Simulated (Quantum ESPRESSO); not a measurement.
# BaS (Fm-3m): potentials for phonons, part 3 of 3

Wanted: the same phonon run on BaS (Fm-3m) at several levels.

Quantum ESPRESSO 7.5; DFT LDA, scalar-relativistic, plane waves, PseudoDojo norm-conserving pseudopotentials.

So far, mean static dielectric tensor (ions relaxed, fixed cell): step 6 (zone-centre analysis) 14.5. The relaxed cell has a = 6.285 Å (conventional setting).

**10. Zone-centre response, LDA, GBRV ultrasoft**

Level of this step: DFT LDA, scalar-relativistic, plane waves, GBRV ultrasoft pseudopotentials (Quantum ESPRESSO).

It starts from a fresh copy of the ground state of step 9.

File ph.in:

```
phonons
&inputph
   prefix = 'x'
   outdir = './tmp'
   fildyn = 'g.dyn'
   tr2_ph = 1.0d-18
   epsil = .true.
/
0.000000000000 0.000000000000 0.000000000000
```

Command:

```
OMP_NUM_THREADS=1 mpirun -n 4 ph.x -nk 4 -in ph.in > ph.out
```

The log of the run:

```text
[banners, grids, parts of the stress and lines that vanish by symmetry left out]
[banner, memory and clock lines left out]
Program PHONON v.7.5

[...]
Exchange-correlation= PZ
                           (   1   1   0   0   0   0   0)
[...]
kinetic-energy cut-off    =      40.0000  Ry
     charge density cut-off    =     240.0000  Ry
     convergence threshold     =      1.0E-18
[...]
Exchange-correlation= PZ
                           (   1   1   0   0   0   0   0)
[...]
q = (   0.0000000   0.0000000   0.0000000 )
     49 Sym.Ops. (with q -> -q+G )
     G cutoff =  428.8121  (  26301 G-vectors)     FFT grid: ( 45, 45, 45)
     G cutoff =  285.8748  (  14331 G-vectors)  smooth grid: ( 36, 36, 36)
     number of k points=    16
[...]
Mode symmetry, O_h (m-3m)  point group:
[...]
Dielectric constant
[...]
End of electric fields calculation
          Dielectric constant in cartesian axis
[...]
Ey  (        0.00000        2.64871        0.00000 )
      Ez  (        0.00000        0.00000        2.64871 )
           atom    2  S     Mean Z*:       -2.66028
      Ex  (       -2.66028        0.00000        0.00000 )
      Ey  (        0.00000       -2.66028        0.00000 )
      Ez  (       -0.00000        0.00000       -2.66028 )
          Effective charges Sum: Mean:       -0.01157
[...]
Effective charges (d Force / dE) in cartesian axis with asr applied:
           atom    1  Ba    Mean Z*:        2.65449
[...]
atom    2  S     Mean Z*:       -2.65449
[...]
q = (    0.000000000   0.000000000   0.000000000 )
[...]
freq (    1) =      -0.158626 [THz] =      -5.291192 [cm-1]
     freq (    2) =      -0.158626 [THz] =      -5.291192 [cm-1]
     freq (    3) =      -0.158626 [THz] =      -5.291192 [cm-1]
     freq (    4) =       4.573147 [THz] =     152.543767 [cm-1]
     freq (    5) =       4.573147 [THz] =     152.543767 [cm-1]
     freq (    6) =       4.573147 [THz] =     152.543767 [cm-1]
[...]
Mode symmetry, O_h (m-3m)  point group:
     freq (   1-   3) =         -5.3  [cm-1]   --> T_1u G_15  G_4- I
     freq (   4-   6) =        152.5  [cm-1]   --> T_1u G_15  G_4- I
```

Run time: 72 s. Hardware: 4 MPI ranks of Arm Neoverse V1, shared host; 4.8 min of CPU time.

Numbers from this step:

| Property | Result |
| --- | --- |
| miss of the charge sum rule | 0.01157 e |
| largest acoustic frequency at the zone centre before the sum rule | -5.29 cm⁻¹ |
| highest optical zone-centre mode (no LO-TO term) | 152.5 cm⁻¹ |
| lowest optical zone-centre mode | 152.5 cm⁻¹ |
| mean high-frequency dielectric constant | 5.213 |
| largest Born charge in size (third of the trace) | 2.660 e |

Born charge (rows field, columns displacement), before the sum rule (e), principal values of the symmetric part by kind of site:

| atom | atoms with these values | low | middle | high | mean |
| --- | --- | --- | --- | --- | --- |
| Ba1 | 1 | 2.65 | 2.65 | 2.65 | 2.65 |
| S2 | 1 | -2.66 | -2.66 | -2.66 | -2.66 |

In full for Ba1:

```
2.65 0.00 0.00
0.00 2.65 0.00
0.00 0.00 2.65
```

The acoustic modes at Γ come out as far as 5.3 cm⁻¹ from zero, where they should vanish, a small numerical error; the Born charges miss their sum rule by 0.012 e, which is good.

**11. Modes with the sum rule, LDA, GBRV ultrasoft**

File dynmat.in:

```
&input
   fildyn = 'g.dyn'
   asr = 'simple'
   fileig = 'dynmat.eig'
   lperm = .true.
/
```

Command:

```
dynmat.x -in dynmat.in > dynmat.out
```

The log of the run:

```text
[banners, grids, parts of the stress and lines that vanish by symmetry left out]
[banner, memory and clock lines left out]
Program DYNMAT v.7.5

     Reading Dynamical Matrix from file g.dyn
     ...Force constants read
     ...epsilon and Z* read
     A direction for q was not specified:TO-LO splitting will be absent

     Polarizability (A^3 units)
     multiply by 0.415906 for Clausius-Mossotti correction
        20.811852   -0.000000   -0.000000
        -0.000000   20.811852   -0.000000
[...]
IR activities are in (D/A)^2/amu units

# mode   [cm-1]    [THz]      IR
    1     -0.00   -0.0000    0.0000
    2     -0.00   -0.0000    0.0000
    3      0.00    0.0000    0.0000
    4    152.61    4.5752    6.2545
    5    152.61    4.5752    6.2545
    6    152.61    4.5752    6.2545

Electronic dielectric permittivity tensor (relative, adimensional)
[...]
... with zone-center polar mode contributions
[...]
0.000000   14.439903    0.000000
         0.000000    0.000000   14.439903
```

It took 0.46 s on 1 thread.

This step gave:

| Quantity | Value |
| --- | --- |
| highest optical zone-centre mode (no LO-TO term) | 152.6 cm⁻¹ |
| lowest optical zone-centre mode | 152.6 cm⁻¹ |
| mean static dielectric constant | 14.44 |

Unit eigenvectors of the mass-weighted matrix after the sum rule; no LO-TO term. The modes at Γ (shares of kinetic energy by element, %):

| mode | frequency (cm⁻¹) | symmetry | Ba % | S % |
| --- | --- | --- | --- | --- |
| 1 | 0.0 | acoustic | 81 | 19 |
| 2 | 0.0 | acoustic | 81 | 19 |
| 3 | 0.0 | acoustic | 81 | 19 |
| 4 | 152.6 | T1u | 19 | 81 |
| 5 | 152.6 | T1u | 19 | 81 |
| 6 | 152.6 | T1u | 19 | 81 |

With LDA and GBRV ultrasoft the highest optical mode lies at 153 cm⁻¹, +0.2 % from the first level, in the same cell.

**12. The LO-TO splitting (0 0 1)**

File dynmat.in:

```
&input
   fildyn = 'g.dyn'
   asr = 'simple'
   fileig = 'dynmat.eig'
   q(1) = 0.0
   q(2) = 0.0
   q(3) = 1.0
/
```

Command:

```
dynmat.x -in dynmat.in > dynmat.out
```

The log of the run:

```text
[banner, memory and clock lines left out]
Program DYNMAT v.7.5

     Reading Dynamical Matrix from file g.dyn
     ...Force constants read
     ...epsilon and Z* read

     Polarizability (A^3 units)
     multiply by 0.415906 for Clausius-Mossotti correction
        20.811852   -0.000000   -0.000000
        -0.000000   20.811852   -0.000000
        -0.000000   -0.000000   20.811852

     IR activities are in (D/A)^2/amu units

# mode   [cm-1]    [THz]      IR
    1     -0.00   -0.0000    0.0000
    2      0.00    0.0000    0.0000
    3      0.00    0.0000    0.0000
    4    152.61    4.5752    6.2545
    5    152.61    4.5752    6.2545
    6    253.99    7.6146    6.2545
```

Wall time 0.45 s (1 thread).

Read from the output:

```
highest mode moved by the LO-TO term : 254.0 cm⁻¹
```

Zone-centre frequencies as printed; negative means imaginary. Modes:

| mode | frequency (cm⁻¹) |
| --- | --- |
| 1 | 0 |
| 2 | 0 |
| 3 | 0 |
| 4 | 152.6 |
| 5 | 152.6 |
| 6 | 254 |

The field moves one mode, from 153 to 254 cm⁻¹; the others stay.

**13. The ladder**

Simple sum rule. Levels:

| functional | potentials | ecutwfc (Ry) | k mesh | volume (Å³/atom) | pressure (GPa) | gap (eV) | optical mode 1 (cm⁻¹) | optical mode 2 (cm⁻¹) | optical mode 3 (cm⁻¹) | mean ε∞ | CPU time (s) |
| --- | --- | --- | --- | --- | --- | --- | --- | --- | --- | --- | --- |
| LDA | PseudoDojo norm-conserving | 57 | 6x6x6 | 31.04 | 0 | 1.861 | 152.4 | 152.4 | 152.4 | 5.26 | 304.1 |
| LDA | GBRV ultrasoft | 40 | 6x6x6 | 31.04 | -0.05 | 1.9 | 152.6 | 152.6 | 152.6 | 5.213 | 312.2 |

**14. What came out**

```json
{
 "space group after relaxation": "Fm-3m",
 "volume per atom": "31.0 Å³",
 "gap on the k-mesh": "1.86 eV",
 "highest optical zone-centre mode (no LO-TO term)": "152.4 cm⁻¹",
 "highest mode moved by the LO-TO term": "253.0 cm⁻¹",
 "mean high-frequency dielectric constant": "5.26",
 "largest Born charge in size (third of the trace)": "2.66 e",
 "mean static dielectric constant": "14.5",
 "imaginary optical modes at the zone centre, first level (no q mesh in this session)": "none",
 "highest listed optical mode, LDA with PseudoDojo NC": "152.4 cm⁻¹",
 "highest listed optical mode, LDA with GBRV ultrasoft": "152.6 cm⁻¹"
}
```

All levels share one cell and span 0.2 % in the highest listed mode, with one functional throughout. Left out of this account: PBE with PseudoDojo NC, since it is gradient-corrected and no frozen-mode check or second program bears its response out. What is said of the levels holds for those shown. At the LDA level the optical modes of BaS (Fm-3m) at the zone centre (no LO-TO term) lie at 152 cm⁻¹. Along the directions run, the highest mode that the macroscopic field moves lies at 253 cm⁻¹. Lattice motion raises the mean dielectric constant from 5.260 to 14.50. The Born charge of S is -2.659 e against a formal charge of -2, somewhat above it. The Lyddane-Sachs-Teller relation holds: (ωLO/ωTO)² is 2.76 and ε₀/ε∞ is 2.76. These are harmonic frequencies at zero temperature: anharmonic shifts and linewidths and thermal expansion are left out. Spin-orbit coupling is left out, which can matter for the heavy elements here. The LDA runs differ in the fit of the correlation energy, Perdew-Zunger in some and Perdew-Wang in others.

[Host names and launcher messages were left out of these logs when they were recorded.]

[Logs are printed without paths, hosts, clocks, repeated set-up lines and the standing remarks that a program may print on its own settings, such as how far it seeks lower states.]

[Hosts, paths, dates, database ids (printed as entryN), source tags and the programs' standing remarks are cut or masked in the printed files.]
